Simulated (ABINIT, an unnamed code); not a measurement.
# SiC (Moissanite): Bethe-Salpeter spectra with ABINIT, part 3 of 3

Wanted: excitons and ε₂ of SiC (Moissanite).

ABINIT 10.8.3.22 (patched build) and the unnamed code; LDA and many-body steps on it, plane waves. Known limits of the many-body steps: not at the basis limit; coarse k mesh; bindings not settled in the k mesh.

So far. Step 13 (Empty states on the mesh, 6×6×4 mesh, 24 bands): On this mesh the gap is 2.631 eV.

## 14. Denser, shifted k mesh (6×6×4)

This step: Bethe-Salpeter equation on LDA with a scissors shift, plane waves, norm-conserving pseudopotentials.

run.abi reads:

```
acell 3*1.0 Angstrom
rprim 
  3.075999999976 0.000000000005 0.000000000000
  -1.537999999993 2.663894142018 0.000000000000
  0.000000000000 0.000000000000 5.048000000000
ntypat 2
znucl 14 6
natom 4
typat 1 1 2 2
xred 
  0.333333333333 0.666666666667 0.000000000000
  0.666666666667 0.333333333333 0.500000000000
  0.333333333333 0.666666666667 0.385000000000
  0.666666666667 0.333333333333 0.885000000000
pp_dirpath "pseudos"
pseudos "Si.upf, C.upf"
ecut 37
ngkpt 6 6 4
nshiftk 1
shiftk 0.11 0.21 0.31
kptopt 3
chksymbreak 0
istwfk *1
occopt 1
irdwfk 1
optdriver 99
bs_calctype 1
mbpt_sciss 0.574 eV
bs_loband 3
nband 13
bs_exchange_term 1
bs_coulomb_term 21
bs_coupling 0
bs_algorithm 2
bs_freq_mesh 0 11 0.1 eV
zcut 0.15 eV
ecuteps 3
ecutwfn 18.5
inclvkb 2
mdf_epsinf 7.07
irdden 1
bs_haydock_niter 300
bs_haydock_tol -0.02 0
indata_prefix "in"
outdata_prefix "out"
tmpdata_prefix "tmp"
```

Launch:

```
$ abinit run.abi > log
```

Numbers of over 12 decimals in the logs are rounded to 6 here.

Log:

```text
.Version 10.8.3.22 of ABINIT. v10.8.2 released Aug 2026.

 Symmetries : space group P6_3 m c (#186); Bravais hP (primitive hexag.)
[... echo of the input left out ...]
== DATASET  1 ==================================================================
-   mpi_nproc: 1, omp_nthreads: -1 (-1 if OMP is not activated)

--- !DatasetInfo
iteration_state: {dtset: 1, }
dimensions: {natom: 4, nkpt: 144, mband: 13, nsppol: 1, nspinor: 1, nspden: 1, mpw: 1080, }
cutoff_energies: {ecut:  18.5, pawecutdg:  -1.0, }
[...]
0.1000   6.8242   0.0037   6.3834   0.0029   7.1962   0.0044
   0.2000   6.8279   0.0074   6.3863   0.0058   7.2006   0.0088
[...]
0.8000   6.9033   0.0307   6.4447   0.0237   7.2900   0.0364
   0.9000   6.9250   0.0348   6.4615   0.0268   7.3159   0.0413

== END DATASET(S) ==============================================================
================================================================================

 -outvars: echo values of variables after computation  --------
           etotal      0.0000000000E+00
            nband          13
             nkpt         144
          spgroup         186
 [... the other variables as echoed above ...]

 Calculation completed.
```

Numbers from this step:

* direct gap of the transition levels: 4.727 eV
* transitions in the window: 4320
* Coulomb term of one mesh cell: 0.3190 eV

Mean over the three Cartesian directions of q; broadening 0.15 eV; transition window only. Limits: finite bands, cutoff and mesh; exciton not shown settled in the k mesh. The ε₂ by photon energy; read off at these points:

```tsv
photon energy (eV)	BSE	no electron-hole interaction	Kohn-Sham, no shift
0.00	0	0	0
0.30	0.0134	0.00877	0.0113
0.60	0.0271	0.0177	0.0228
0.90	0.0416	0.027	0.035
1.20	0.0575	0.037	0.0482
1.50	0.0752	0.0478	0.0628
1.80	0.0955	0.0599	0.0795
2.10	0.119	0.0736	0.0990
2.40	0.149	0.0896	0.122
2.70	0.185	0.109	0.151
2.90	0.215	0.123	0.175
3.20	0.273	0.150	0.221
3.50	0.354	0.185	0.284
3.80	0.475	0.231	0.378
4.10	0.673	0.295	0.540
4.40	1.06	0.394	0.899
4.70	2.09	0.564	2.25
5.00	6.57	0.957	4.72
5.30	10.9	2.47	6.45
5.60	15.4	4.77	8.38
5.90	20.7	6.73	14.1
6.20	28.3	8.67	17.8
6.50	22.9	14.6	20.6
6.80	16.6	18.1	17.7
7.10	12.3	20.6	13.8
7.40	9.82	17.4	12.5
7.70	8.93	13.5	11.9
8.00	8.64	12.4	11.7
8.20	8.06	12.0	11.3
8.50	7.00	11.8	9.77
8.80	5.77	11.2	8.52
9.10	5.18	9.64	7.83
9.40	4.48	8.43	6.45
9.70	3.78	7.70	5.59
10.00	3.20	6.36	4.75
10.30	2.74	5.57	4.23
10.60	2.23	4.72	3.27
10.90	1.88	4.12	2.58
```

## 15. Negative scissors

run.abi, as its differences from that of step 14:

```diff
@@ -17,6 +17,6 @@
 ecut 37
-ngkpt 6 6 4
+ngkpt 3 3 2
 nshiftk 1
-shiftk 0.11 0.21 0.31
-kptopt 3
+shiftk 0 0 0
+kptopt 1
 chksymbreak 0
@@ -27,18 +27,15 @@
 bs_calctype 1
-mbpt_sciss 0.574 eV
-bs_loband 3
-nband 13
+mbpt_sciss -3.0 eV
+bs_loband 4
+nband 10
 bs_exchange_term 1
-bs_coulomb_term 21
+bs_coulomb_term 11
 bs_coupling 0
-bs_algorithm 2
-bs_freq_mesh 0 11 0.1 eV
+bs_algorithm 1
+bs_freq_mesh 0 4 0.05 eV
 zcut 0.15 eV
-ecuteps 3
+ecuteps 4
 ecutwfn 18.5
 inclvkb 2
-mdf_epsinf 7.07
-irdden 1
-bs_haydock_niter 300
-bs_haydock_tol -0.02 0
+irdscr 1
 indata_prefix "in"
```

Launch:

```
$ abinit run.abi > log
```

Log:

```text
.Version 10.8.3.22 of ABINIT. v10.8.2 released Aug 2026.

 Symmetries : space group P6_3 m c (#186); Bravais hP (primitive hexag.)
[... echo of the input left out ...]
== DATASET  1 ==================================================================
-   mpi_nproc: 1, omp_nthreads: -1 (-1 if OMP is not activated)

--- !DatasetInfo
iteration_state: {dtset: 1, }
dimensions: {natom: 4, nkpt: 6, mband: 10, nsppol: 1, nspinor: 1, nspden: 1, mpw: 1099, }
cutoff_energies: {ecut:  18.5, pawecutdg:  -1.0, }
electrons: {nelect:   1.60000000E+01, charge:   0.00000000E+00, occopt:   1.00000000E+00, tsmear:   1.00000000E-02, }

 Exciton: Calculation of dielectric properties by solving the Bethe-Salpeter equation
 in frequency domain and reciprocal space on a transitions basis set.
 Based on a program developed by L. Reining, V. Olevano, F. Sottile,
 S. Albrecht, and G. Onida. Incorporated in ABINIT by M. Giantomassi.

.Using double precision arithmetic ; gwpc =  8

[... cell and pseudopotentials left out ...]
--------------------------------------------------------------------------------

 ==== K-mesh for the wavefunctions ====
 Number of points in the irreducible wedge :     6
[... list of points left out ...]
 Together with 12 symmetry operations and time-reversal symmetry
 yields    18 points in the full Brillouin Zone.

 ==== Q-mesh for the screening function ====
 Number of points in the irreducible wedge :     6
[... list of points left out ...]
 Together with 12 symmetry operations and time-reversal symmetry
 yields    18 points in the full Brillouin Zone.

 vcoul_init : cutoff-mode = AUXILIARY_FUNCTION
 q-points for optical limit:   1
     1)      0.000010    0.000020    0.000030
 setmesh: FFT mesh size selected  =    18x   18x   30
[...]
q = (  0.000000  0.801191  0.000000) [r.l.u.]
 q = (  0.000000  0.000000  1.518233) [r.l.u.]
 Number of electrons calculated from density =   15.9964; Expected =   16.0000
 average of density, n =  0.057306
 r_s =    1.6090
 omega_plasma =   23.0918 [eV]

. Writing resonant excitonic Hamiltonian on file out_BSR; file size=   0.00 [Gb].
 Direct diagonalization of the resonant excitonic Hamiltonian, Matrix size= 180
. Using LAPACK sequential version.
 Excitonic eigenvalues in eV up to n=   32
   0.74116   0.74125   0.75434   0.94149   0.94160   0.95304   1.22538   1.38795
   1.38800   1.41338   1.41338   1.50098   1.50257   1.50264   1.52341   2.19506
   2.19523   2.21154   2.42904   2.43676   2.43693   2.46368   2.47848   2.47858
   2.50018   2.50020   2.51086   2.53585   2.53607   2.53819   2.56390   2.56416

 First excitonic eigenvalue=    0.74 [eV]
 Last  excitonic eigenvalue=   10.96 [eV]

 GW  direct gap       0.00  0.00 [eV]
 EXC direct gap       0.74  0.00 [eV]
 EXC binding energy  -0.74  0.00 [eV]

 Excitonic eigenvalues up to the GW energy gap [eV]

 Macroscopic dielectric function:
 omega [eV] <KS_RPA_nlf>  <GW_RPA_nlf>  <BSE>
   0.0000   6.7930   0.0000  12.1430   0.0000  15.9136   0.0000
   0.0500   6.7934   0.0022  12.1457   0.0163  15.9202   0.0401
   0.1000   6.7945   0.0045  12.1538   0.0326  15.9399   0.0805
[...]
0.4000   6.8168   0.0180  12.3176   0.1344  16.3467   0.3410
   0.4500   6.8231   0.0203  12.3650   0.1525  16.4661   0.3901

 Writing KS-RPA macroscopic dielectric function without local fields to file: out_RPA_NLF_MDF
 Writing GW-RPA macroscopic dielectric function without local fields to file: out_GW_NLF_MDF
 Writing EXC Macroscopic dielectric function to file: out_EXC_MDF

== END DATASET(S) ==============================================================
================================================================================

 -outvars: echo values of variables after computation  --------
           etotal      0.0000000000E+00
            nband          10
             nkpt           6
          spgroup         186
 [... the other variables as echoed above ...]

 Calculation completed.
```

The run ended normally, though the input holds a fault or crude settings.

The fault put into this input: negative scissors.

## 16. The runs together

```tsv
run	mesh	transitions	broadening (eV)	direct gap (eV)	lowest state (eV)	binding (eV)	mesh cell's term (eV)	tallest peak (eV)	height
excitons	3×3×2	648	0.15	4.885	4.301	0.584	0.513	5.70	84.6
triplet (no exchange term)	3×3×2	180	0.15	4.885	4.253	0.632	0.513	-	-
beyond Tamm-Dancoff	3×3×2	180	0.15	4.885	4.310	0.575	0.513	5.75	70.9
RPA with local fields (no direct term)	3×3×2	648	0.15	4.885	-	-	-	7.10	54.1
model screening	3×3×2	648	0.15	4.885	-	-	0.638	5.70	85.3
denser, shifted k mesh (6×6×4)	6×6×4	4320	0.15	4.727	-	-	0.319	6.20	28.3
denser, shifted k mesh (6×6×4)	6×6×4	4320	0.15	4.727	-	-	0.319	6.20	28.3
```

## 17. Summary of results

| Item | Value |
| --- | --- |
| excitons | lowest state 4.301 eV (not settled in the k mesh) |
| triplet (no exchange term) | lowest state 4.253 eV (not settled in the k mesh) |
| beyond Tamm-Dancoff | lowest state 4.310 eV (not settled in the k mesh) |
| RPA with local fields (no direct term) | tallest peak 7.1 eV |
| model screening | tallest peak 5.7 eV |
| denser, shifted k mesh (6×6×4) | tallest peak 6.2 eV |
| denser, shifted k mesh (6×6×4) | tallest peak 6.2 eV |

What this shows: On the 3×3×2 mesh the lowest exciton lies at 4.301 eV, 0.584 eV below the direct gap; one cell of the mesh carries a screened Coulomb term of 0.51 eV by a cubic estimate, rough for this lattice, so this binding is not shown settled. That state is dark or weak; the first strong one lies at 5.726 eV. Bindings below are those of the lowest state. The rigid shift leaves the direct gap −0.35 eV from the G0W0 value, so all exciton energies with it are off by about as much; bindings are little touched. Triplet (no exchange term), against «excitons (3×3×2)»: the lowest state moves by −0.048 eV (keys changed: bs_loband, nband, bs_exchange_term and bs_freq_mesh). Triplets are dark. Beyond Tamm-Dancoff, against «excitons (3×3×2)»: the lowest state moves by +0.009 eV (keys changed: bs_loband, nband, bs_coupling and bs_freq_mesh). RPA with local fields (no direct term), against «excitons (3×3×2)»: the tallest peak goes from 5.70 eV to 7.10 eV (keys changed: bs_coulomb_term, bs_algorithm, bs_haydock_niter and bs_haydock_tol). Model screening, against «excitons (3×3×2)»: the tallest peak stays (keys changed: bs_coulomb_term, bs_algorithm, irdscr, mdf_epsinf, irdden, bs_haydock_niter and bs_haydock_tol). Denser, shifted k mesh (6×6×4), against «model screening (3×3×2)»: the tallest peak goes from 5.70 eV to 6.20 eV (keys changed: ngkpt, shiftk, kptopt, nband, ecuteps and the band window). Denser, shifted k mesh (6×6×4), against «denser, shifted k mesh (6×6×4)»: the tallest peak stays. For «beyond Tamm-Dancoff» the program prints the energy to 0.01 eV alone, so further digits and smaller shifts mean nothing. A rigid shift treats all transitions alike. In the G0W0 table the openings from the upper filled bands to the empty bands at the same k run from +0.69 to +1.50 eV (median +0.91), where the shift is +0.57 eV, so peaks stand off by such differences. Lines within a few meV of each other can be one level split by numerical noise, or distinct levels. Screening is static and electronic alone, and only transitions inside the band window count. The 3×3×2 mesh is coarse for this cell, which bears on the long-range parts of exchange and screening.

[Paths, hosts, dates, memory and timing lines, banners, echoed tables and standing remarks are left out of the program output.]

[Logs are printed without paths, hosts, clocks, repeated set-up lines and the standing remarks that a program may print on its own settings, such as how far it seeks lower states.]

[Runs of the session that timed out or met a known fault of the program may be left out.]

[Hosts, paths, dates, database ids (printed as entryN), source tags and the programs' standing remarks are cut or masked in the printed files.]

[G0W0 gaps are taken among the corrected bands and points alone; a level outside them can change the order at an edge.]

[Where the unnamed code stands beside ABINIT at settings called matched, ABINIT's density can come from a denser mesh and the files from another edition; pairs whose starting gaps differed by over 0.03 eV were left out, so agreement reads better than it is.]
